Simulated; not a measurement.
# Charge state +2 of Si_i (6-fold void) in Si3N4 (P6_3/m), part 2 of 2

Wanted: the geometry of Si_i (6-fold void) at charge +2 in Si3N4 (P6_3/m), and the states that it brings. We take a cell of 126 host atoms with 1 Si put in.

Plane-wave PAW DFT, PBEsol; relaxation and single points of a defect supercell at fixed charge in a uniform background.

So far: The starting structure; Relaxing the atoms, PBEsol.

## (2) Relaxing the atoms, PBEsol (continued)

Level of this step: plane-wave PAW DFT, PBEsol; relaxation of all atoms of a defect supercell at fixed charge in a uniform background; PAW set soft_1.

Relaxation path:

```tsv
step	energy less that of the first step (eV)	largest force component (eV/Å)
1	0.0000	3.0456
2	-3.6961	1.7988
3	-5.5613	0.1191
4	-5.5759	0.2409
5	-5.5739	0.3201
6	-5.5872	0.0685
7	-5.5911	0.0199
```

Relaxation step 5 was tried and not accepted.

The atoms that moved most (Å, from the sites as typed, ahead of the random displacement, the mean shift of all atoms taken out):

```tsv
atom	dx	dy	dz	length
Si127	0.016	0.241	0.094	0.259
N76	-0.092	-0.103	0.037	0.143
Si52	-0.049	0.110	-0.041	0.127
N121	0.043	-0.109	-0.032	0.121
Si102	-0.107	-0.010	0.018	0.109
Si88	0.079	0.052	0.034	0.100
Si57	-0.026	-0.064	-0.009	0.070
N84	0.067	-0.014	0.015	0.070
```

The largest force component ends at 0.0199 eV/Å, within the tolerance of 0.02 eV/Å. The energy fell by 5.59 eV, counted from the randomly displaced start.

Neighbours of Si127 at the end:

```tsv
atom	distance (Å)
N121	2.173
N76	2.213
N112	2.480
N84	2.488
Si52	2.710
N117	2.716
Si88	2.727
N69	2.743
Si102	2.789
```

## (3) Single point

The relaxed structure is kept and the sampling changed to a 2×2×2 shifted mesh. This run also reports how far each state near the gap is spread.

The sampling is now a 2×2×2 shifted mesh.

Contents of qp2.point/input.yaml:

```yaml
crystal:
  checkpoint: "../qp2.relax.run"
  host: checkpoint
total_charge: 2
basis:
  ecutwfc: 420
  xc_grid: 2
hamiltonian:
  xc: pbesol
  pseudopotentials: { kind: paw, paw: { folder: soft_1 }, xc_functional: pbe }
kpoints:
  mp_grid: { grid: [2, 2, 2], shift: [0.5, 0.5, 0.5] }
scf:
  occupations: { method: fermi_dirac, width: 0.01 }
  max_iter: 80
output:
  forces: true
  eigenvalues: true
  charged_corrections:
    epsilon: [4.29, 4.29, 4.37]
    static_epsilon: [8.29, 8.29, 8.25]
    defect_position: [0.0, 1.0, 0.666667]
  eigenstates: { localisation: true }
  populations: true
checkpoint:
  read: "../qp2.relax.run"
  write: "../qp2.point.run"
  compress: false
  write_wavefunctions: false
  write_every: 100000
```

On the command line:

```bash
dft run input.yaml --threads 4 --pin off --max-ram 15073MiB --backend cpu --events-out ev --progress --plain --runs-dir out
```

Numbers of over 12 decimals in the logs are rounded to 6 here.

Log:

```text
[...]
crystal.checkpoint: the structure is that of <dir>, a `relax` run, at its step 7: its result, under pbesol at a charge of 2 e; 127 atoms read, 0 with a starting moment; crystal.structure_sha256 for this input is
[...]
Crystal: 127 atoms, lattice volume = 1318.628 Å³
Basis set: ecut = 420 eV, 25805 PW (Γ), exchange–correlation on 180×180×120 points (8 copies of the dense FFT grid, shifted against one another)
Bands: 416, of which v1, the nominal top of the filled ones, is band 289 counted from 1 (288 counted from 0)
Symmetry: 1 space group operations
[...]
k-points: 4 of 8 (time reversal used)
[...]
Stability of the state it starts from, as read at its close in the unpolarized treatment: not read negative (Ritz values of 1 − χ₀K, real part plus size of imaginary part, from 1.1 to 1.4, by its mixing steps under no symmetry)
[...]
iter 1 solved again at ethr=4.64e-8 eV; its pass at ethr=3.10e-3 eV (dr2=2.68e-4 eV) is discarded
[...]
SCF iter   4: F=-61601.441688 eV  HF=-61601.441688 eV  |F-HF|=1.04e-8  |Δ(HF+E_count)|=   3.54e-9  Δρ=1.29e-6  dr2=2.43e-8  ethr=1.73e-11  ⟨swp⟩=10.5  Hψ=7045  notcnv=0
SCF 1 converged in 4 iterations: F = -61601.441688 eV  dr2 = 2.43e-8
[...]
SCF converged after 4 iterations
Free energy (F): -61601.441688 eV
[...]
Internal energy: -61601.441688 eV  (E = F + TS)
E sigma→0 (E₀):  -61601.441688 eV
Fermi energy:    9.297920 eV
[...]
--- Forces (eV/Å), atoms counted from 1 ---
  atom   1  Si    -0.00042109     0.00822841     0.00391170
  atom   2  Si    -0.00458995    -0.00761533     0.00226224
  [... 40 atoms left out ...]
  atom  43  Si    -0.01004041     0.00500464     0.00413995
  [... 13 atoms left out ...]
  atom  57  Si     0.00687658     0.01249133     0.00240985
  [... 11 atoms left out ...]
  atom  69  N      0.00440099    -0.00160903    -0.00384030
  [... 6 atoms left out ...]
  atom  76  N     -0.00880281     0.00252266     0.00434363
  [... 7 atoms left out ...]
  atom  84  N     -0.00651072     0.00501547    -0.00353212
  [... 8 atoms left out ...]
  atom  93  Si     0.00016722     0.00946102     0.00233539
  [... 18 atoms left out ...]
  atom 112  N      0.01429278     0.00461435    -0.00086407
  [... 4 atoms left out ...]
  atom 117  N     -0.00348142    -0.02169248     0.00404408
  [... 3 atoms left out ...]
  atom 121  N      0.00320406    -0.00069462    -0.00593770
  [... 5 atoms left out ...]
  atom 127  Si    -0.01513812    -0.00438953    -0.00444462
  max |Σ_I F_I| component: 7.15e-6 eV/Å
[...]
F Makov-Payne    = n/a  (the rows are of the electrons' constant alone; dft place-levels tells what screens the charge)
[...]
--- Band table (eV) ---
[...]
[... further k-points left out ...]
--- Löwdin populations: 127 sites ---
  site symbol       q [e]
     0     Si      2.6344
     1     Si      2.6339
  [... 40 atoms left out ...]
    42     Si      2.6635
  [... 13 atoms left out ...]
    56     Si      2.6569
  [... 11 atoms left out ...]
    68      N      5.8651
  [... 6 atoms left out ...]
    75      N      5.8142
  [... 7 atoms left out ...]
    83      N      5.8432
  [... 8 atoms left out ...]
    92     Si      2.6613
  [... 18 atoms left out ...]
   111      N      5.8449
  [... 4 atoms left out ...]
   116      N      5.8693
  [... 3 atoms left out ...]
   120      N      5.8177
  [... 5 atoms left out ...]
   126     Si      3.3194
  spilling = 0.013975 (of n_electrons = 578.000000)
```

Elapsed: 2.8 min, on 4 threads of Arm Neoverse V2, shared host; peak memory 8.9 GiB; 11 min of CPU time.

The column dr2 measures how far the density is from self-consistency, as an energy; F and HF (Harris–Foulkes) agree once it is small.

Under PBEsol at a 2×2×2 shifted mesh the largest force component on this structure is 0.02 eV/Å.

States next to the filling edge at the first k-point, on the run's own zero (eigenstates.tsv). The participation number counts the atoms that a state is spread over, of 127; bands count from 0.

```tsv
spin	band	energy (eV)	occupation	participation	largest share on	share
both	283	7.789	2.00	52.9	N21	0.04
both	284	7.910	2.00	31.1	N66	0.08
both	285	7.938	2.00	26.7	N105	0.08
both	286	7.971	2.00	55.7	N24	0.05
both	287	8.066	2.00	25.7	Si127	0.13
both	288	8.073	2.00	39.8	Si127	0.09
both	289	10.432	0.00	3.5	Si127	0.53
both	290	12.003	0.00	7.3	Si127	0.34
both	291	12.251	0.00	9.2	Si127	0.30
both	292	12.776	0.00	78.6	Si88	0.04
both	293	12.800	0.00	76.4	Si52	0.04
```

Under PBEsol at the first k-point of a 2×2×2 shifted mesh, the highest filled state is spread over 40 of 127 atoms, and the lowest empty one, 2.36 eV above it, is spread over 3 of 127 atoms.

Löwdin populations of the atoms near the centre, and their excess over far atoms of the same element, which can also hold differences between inequivalent host sites (the log counts sites from 0):

```tsv
atom	distance from the centre (Å)	electrons	excess
Si127	0.26	3.319	0.686
N76	2.37	5.814	-0.082
N121	2.40	5.818	-0.079
N84	2.45	5.843	-0.053
N112	2.49	5.845	-0.051
N69	2.51	5.865	-0.031
N117	2.54	5.869	-0.027
Si93	2.84	2.661	0.028
```

## (4) Results

| Quantity | Value |
| --- | --- |
| charge | +2 |
| total moment | none, the run has no spin polarisation |
| energy gained in the first finished relaxation of this state as set up | 5.59 eV, from the start as set up |
| largest displacement from the places given at the start | 0.26 Å |
| neighbours of Si127 | N 2.17, N 2.21, N 2.48, N 2.49, Si 2.71, N 2.72, Si 2.73, N 2.74 Å |
| highest filled state at the first k-point | spread over 40 of 127 atoms |
| lowest empty state at the first k-point | 2.36 eV above it, spread over 3 of 127 atoms |

In words: At charge +2 the cell relaxes by 5.59 eV from its start (a figure that depends in part on that start) in its first finished relaxation; after the last one (PBEsol) atoms stand up to 0.26 Å from the places given at the start; at the first k-point the highest filled state is spread over 40 of 127 atoms and the lowest empty one lies 2.36 eV above it. The energy fell by 5.591 eV from the randomly displaced start; against the sites as typed, Si127 ends farthest off, by 0.26 Å, once the mean shift is taken out. What this leaves open: the images are only 8.7 Å apart; PBEsol makes the gap too small and tends to spread out bound carriers.

[Logs are printed without paths, hosts, clocks, repeated set-up lines and the standing remarks that a program may print on its own settings, such as how far it seeks lower states.]

[Hosts, paths, dates, database ids (printed as entryN), source tags and the programs' standing remarks are cut or masked in the printed files.]

[A defect's name tells the site on which it was built; relaxed atoms can leave that site.]

[For some hosts the program warned that the k-mesh of the response run may be too coarse for force constants and the static dielectric constant; such warnings are not shown here.]
